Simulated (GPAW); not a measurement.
## LiGeN: second-harmonic generation and kin

Aim: the second-order susceptibility of LiGeN, which has no centre of inversion.

Program: GPAW 26.7.0. Level of theory: DFT, LDA, plane-wave PAW (GPAW data sets), scalar-relativistic, independent-particle second-harmonic generation. Results are calculated unless marked as measured.

This is a report of a sequence of runs, with most program output left out.

## 1. The structure

It takes space group P6_3mc (No. 186, hexagonal). The conventional cell has a = 3.012 Å, b = 3.012 Å, c = 9.419 Å, α = 90.00°, β = 90.00°, γ = 120.00°. Nearest to Ge lie 3 N at 2.00 Å. Nearest to N lie 3 Ge at 2.00 Å and 3 Li at 2.18 Å. Nearest to Li lie 3 N at 2.18 Å. Farther neighbours and most contacts between anions are not listed.

Structure file:

```
Ge N Li
1.0
     3.01241    0.00000    0.00000
    -1.50620    2.60882    0.00000
     0.00000    0.00000    9.41946
Ge N Li
2 2 2
Direct
  0.00000 0.00000 0.99802
  0.00000 0.00000 0.49802
  0.66667 0.33333 0.10322
  0.33333 0.66667 0.60322
  0.33333 0.66667 0.24339
  0.66667 0.33333 0.74339
```

## 2. Ground state

The self-consistent density comes first; it also tells whether there is a gap, which decides the occupations and the need for a Drude term.

This step: DFT, LDA, plane-wave PAW (GPAW data sets), scalar-relativistic, ground state (GPAW 26.7.0).

gs.py reads:

```python
from ase import Atoms
from ase.dft.bandgap import bandgap
from gpaw import GPAW, PW, FermiDirac

atoms = Atoms(['Ge', 'Ge', 'N', 'N', 'Li', 'Li'],
              cell=[[3.012408535488, -0.000000000029, 0.000000000000],
                    [-1.506204267719, 2.608822318324, 0.000000000000],
                    [0.000000000000, 0.000000000000, 9.419459000000]],
              scaled_positions=[[0.000000000000, 0.000000000000, 0.998023000000],
                                [0.000000000000, 0.000000000000, 0.498023000000],
                                [0.666666666667, 0.333333333333, 0.103223000000],
                                [0.333333333333, 0.666666666667, 0.603223000000],
                                [0.333333333333, 0.666666666667, 0.243392000000],
                                [0.666666666667, 0.333333333333, 0.743392000000]],
              pbc=[True, True, True])
atoms.calc = GPAW(mode=PW(450), xc='LDA', kpts={'size': (9, 9, 3), 'gamma': True},
                  occupations=FermiDirac(0.05), maxiter=150, txt='gs.txt')
print('energy (eV)', atoms.get_potential_energy())
print('Fermi level (eV)', atoms.calc.get_fermi_level())
print('valence electrons', atoms.calc.get_number_of_electrons())
print('gap (eV)', bandgap(atoms.calc, output=None)[0])
print('direct gap (eV)', bandgap(atoms.calc, direct=True, output=None)[0])
atoms.calc.write('gs.gpw')
```

The run is started by

```
$ OMP_NUM_THREADS=1 python gs.py
```

It took 10 s on 1 thread of Arm Neoverse V2, shared host; peak memory 0.16 GiB.

Numbers from this step:

- energy: -32.97 eV
- Fermi energy: 6.020 eV
- gap on the k-mesh: 1.528 eV
- direct gap on the mesh: 2.354 eV
- electrons: 20

There is a gap, 1.53 eV on this mesh (points off the mesh can give less).

## 3. Momentum matrix elements

First the matrix elements, on the mesh without point-group folding.

This step: DFT, LDA, plane-wave PAW (GPAW data sets), scalar-relativistic, bands at fixed density, momentum matrix elements (GPAW 26.7.0).

nlo.py reads:

```python
from ase.dft.bandgap import bandgap
from gpaw import GPAW, FermiDirac
from gpaw.nlopt.matrixel import make_nlodata

calc = GPAW('gs.gpw').fixed_density(kpts={'size': (10, 10, 4), 'gamma': False}, nbands=38, convergence={'bands': 32},
                                    occupations=FermiDirac(0.001), symmetry={'point_group': False, 'time_reversal': True}, txt='nlo.txt')
print('gap (eV)', bandgap(calc, output=None)[0])
print('direct gap (eV)', bandgap(calc, direct=True, output=None)[0])
print('top band over the Fermi level (eV)', min(calc.get_eigenvalues(kpt=k)[31] for k in range(len(calc.get_ibz_k_points()))) - calc.get_fermi_level())
calc.write('nlo.gpw', mode='all')
make_nlodata('nlo.gpw', ni=0, nf=32).write('mml.npz')
```

The run is started by

```
$ OMP_NUM_THREADS=1 python nlo.py
```

Elapsed: 2.8 min, on 1 thread; peak memory 0.47 GiB.

This step gave:

| Property | Result |
| --- | --- |
| direct gap on the mesh | 2.405 eV |

## 4. Second-harmonic generation

The second-order response, which needs sums over three bands.

This step: DFT, LDA, plane-wave PAW (GPAW data sets), scalar-relativistic, independent-particle second-harmonic generation (GPAW 26.7.0).

shg.py reads:

```python
import numpy as np
from gpaw.mpi import world
from gpaw.nlopt.basic import NLOData
from gpaw.nlopt.shg import get_shg

nlodata = NLOData.load('mml.npz', comm=world)
w = np.linspace(0.05, 6, 121)
for pol in ['xxz', 'zxx', 'zzz']:
    x = get_shg(nlodata, freqs=w, eta=0.1, pol=pol, eshift=0, gauge='lg', out_name=f'shg_{pol}.npy')
    np.savetxt(f'shg_{pol}.txt', np.c_[w, x[1].real * 1e12, x[1].imag * 1e12], fmt='%.5g', header='eV, Re and Im chi(2) in pm/V')
```

The run is started by

```
$ OMP_NUM_THREADS=1 python shg.py
```

It took 77 s on 1 thread; peak memory 0.1 GiB.

This step gave:

* largest chi(2) component at low energy: 83.79 pm/V
* largest chi(2) at a resonance: 626.0 pm/V

Sum at mesh points, not converged in k. Table of |χ(2)(−2ω;ω,ω)| by pump photon energy:

```
pump photon energy (eV)  xxz (pm/V)  zxx (pm/V)  zzz (pm/V)
                    0.2        78.6        31.1        85.4
                    0.4        82.1        33.9        91.0
                    0.6        88.8        39.6         102
                    0.8         100        50.6         121
                    1.0         121        74.4         157
                    1.2         171         123         252
                    1.4         254         196         473
                    1.6         206         262         592
                    1.8         157         169         454
                    2.0        81.5        40.8         285
                    2.2         124        81.9         211
                    2.4         187        74.9         209
                    2.6        83.4        56.6         350
                    2.8         129         308         468
                    3.0         129         197         546
                    3.2         133         274         415
                    3.4         105         151         495
                    3.6        81.7         157         617
                    3.8         126         321         285
                    4.0         119         268         300
                    4.2        27.8         227         365
                    4.4        38.5         352         154
                    4.6        26.5         321        93.6
                    4.8         114         294        22.9
                    5.0        70.1         342        60.0
                    5.2        75.7         451        60.2
                    5.4        43.9         229        30.0
                    5.6        39.4        48.2        86.2
                    5.8        56.2        20.2        34.6
                    6.0        49.3        31.3        35.3
```

## 5. Scissors in SHG of 1 eV

A scissors shift moves all empty bands up rigidly, as a cheap stand-in for the quasiparticle correction.

shg.py reads:

```python
import numpy as np
from gpaw.mpi import world
from gpaw.nlopt.basic import NLOData
from gpaw.nlopt.shg import get_shg

nlodata = NLOData.load('mml.npz', comm=world)
w = np.linspace(0.05, 6, 121)
for pol in ['xxz', 'zxx']:
    x = get_shg(nlodata, freqs=w, eta=0.2, pol=pol, eshift=1, gauge='lg', out_name=f'shg_{pol}.npy')
    np.savetxt(f'shg_{pol}.txt', np.c_[w, x[1].real * 1e12, x[1].imag * 1e12], fmt='%.5g', header='eV, Re and Im chi(2) in pm/V')
```

The run is started by

```
$ OMP_NUM_THREADS=1 python shg.py
```

Run time: 52 s. Hardware: 1 thread; peak memory 0.1 GiB.

This step gave:

```
largest chi(2) component at low energy : 48.07 pm/V
largest chi(2) at a resonance          : 236.0 pm/V
```

Sum at mesh points, not converged in k. Table of |χ(2)(−2ω;ω,ω)| by pump photon energy:

```
pump photon energy (eV)  xxz (pm/V)  zxx (pm/V)
                   0.25        48.6        17.7
                   0.50        50.5        19.1
                   0.75        54.0        21.8
                   1.00        59.8        26.6
                   1.25        69.4        35.4
                   1.50        86.5        53.2
                   1.75         120        82.6
                   2.00         136         111
                   2.25         108        84.1
                   2.50        77.8        27.9
                   2.75       100.0        27.4
                   3.00         109        15.7
                   3.25         101        57.6
                   3.50         168        52.3
                   3.75         133        36.1
                   4.00        26.3        30.4
                   4.25        72.2        90.8
                   4.50        66.0         170
                   4.75        59.3         196
                   5.00        53.1         218
                   5.25        40.5         230
                   5.50        40.9         210
                   5.75        39.9         232
                   6.00        26.7         136
```

The low-energy χ(2) xxz goes from 77.6 to 48.1 pm/V, at about the same cost with the bands' step included (this step alone took 52 s, against 77 s).

## 6. Summary of results

```yaml
largest_chi_2_component_at_low_energy_second_harmonic_generation_zzz: 83.8 pm/V
largest_chi_2_component_at_low_energy_scissors_in_shg_of_1_ev_xxz: 48.1 pm/V
```

χ(2) at low energy, read on the largest component that both runs hold, moves in “scissors in SHG of 1 eV” (-38 %). The largest component at low energy is 83.8 pm/V; the highest resonance of the components run reaches 626 pm/V on the program's fine grid, a height that hangs on mesh and broadening. Heights and fine structure depend on the k-mesh and the broadening typed. These are independent-particle sums without local fields or excitons; the scissors shift is typed, and χ(2) falls as the gap grows. Far below the gap xxz and zxx should agree (Kleinman symmetry); they don't here, so these values are doubtful. Second-order sums converge slowly in k, and this mesh is coarse, so single components can be off by a large factor. Besides steps told in other documents, this task had 1 run with a known fault of program or setting; those not told in a step above aren't shown.

[Machine, clock and banner lines and Python warnings are left out of the logs.]

[Logs are printed without paths, hosts, clocks, repeated set-up lines and the standing remarks that a program may print on its own settings, such as how far it seeks lower states.]

[Hosts, paths, dates, database ids (printed as entryN), source tags and the programs' standing remarks are cut or masked in the printed files.]
